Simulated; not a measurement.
# ZnSe (Stilleite, F-43m): free strain along [010] against strain, fitted and tested on a withheld row

System: ZnSe (Stilleite, F-43m), 1 Zn and 1 Se in the cell. From the study “ZnSe (Stilleite, F-43m): modes against uniaxial strain along [001]”.

Method: DFT PBE, scalar-relativistic, plane waves, PAW; PAW set soft_1. Settings shared by all rows: cutoff 420 eV. Only the zone centre was solved, so an instability at another wavevector cannot show here.

Stress is positive in compression; energies are extrapolated to zero smearing, and E0 is that at rest; the edges not held and the atoms are relaxed in each cell.

Results; the value marked ? is withheld:

| strain (%) | free strain along [010] (%) |
| --- | --- |
| -4 | 1.512 |
| -3 | ? |
| -2 | 0.743 |
| -1 | 0.370 |
| 0 | 0.000 |
| 1 | -0.353 |
| 2 | -0.703 |
| 3 | -1.044 |
| 4 | -1.376 |

Choose a law, fit it, and give the withheld free strain along [010] (strain = -3 %).

**Law.** A free edge answers a strain in proportion at first, so a cubic holds the ratio and its change. In symbols, y = c0 + c1 x + c2 x² + c3 x³, both in %, with free strain along [010] in %.

**Fit.** Least squares on 8 rows gives c0 = 0.0031871, c1 = -0.36162, c2 = 0.004065 and c3 = 3.8809e-5.

| strain (%) | computed | fit | computed − fit |
| --- | --- | --- | --- |
| -4 | 1.512 | 1.5122 | -0.0002 |
| -2 | 0.743 | 0.7424 | 0.0006 |
| -1 | 0.370 | 0.3688 | 0.0012 |
| 0 | 0.000 | 0.0032 | -0.0032 |
| 1 | -0.353 | -0.3543 | 0.0013 |
| 2 | -0.703 | -0.7035 | 0.0005 |
| 3 | -1.044 | -1.0440 | 0.0000 |
| 4 | -1.376 | -1.3758 | -0.0002 |

At zero strain the ratio is −c1 = 0.362, the Poisson ratio for this pair of directions.

**Prediction.** At strain = -3 % the law predicts 1.1236 %. The computed value is 1.124 %, within one unit of its last digit of the prediction. The row lies between fitted rows, so this is an interpolation. The miss is of the size of the rounding of the printed values.

Measured cost of this study's runs, whether or not they are used above (PBE, ZnSe, 2 atoms, cutoff 420 eV), all on 4 threads of Arm Neoverse V2, shared host:

| run | k-mesh | runs | wall time |
| --- | --- | --- | --- |
| cell relaxation | 8×8×8 | 1 | 2.7 s |
| cell relaxation | 12×12×12 | 9 | 3.3 to 14 s each |
| DFPT phonons | 12×12×12 | 9 | 47 s to 3.1 min each |

[Hosts, paths, dates, database ids (printed as entryN), source tags and the programs' standing remarks are cut or masked in the printed files.]
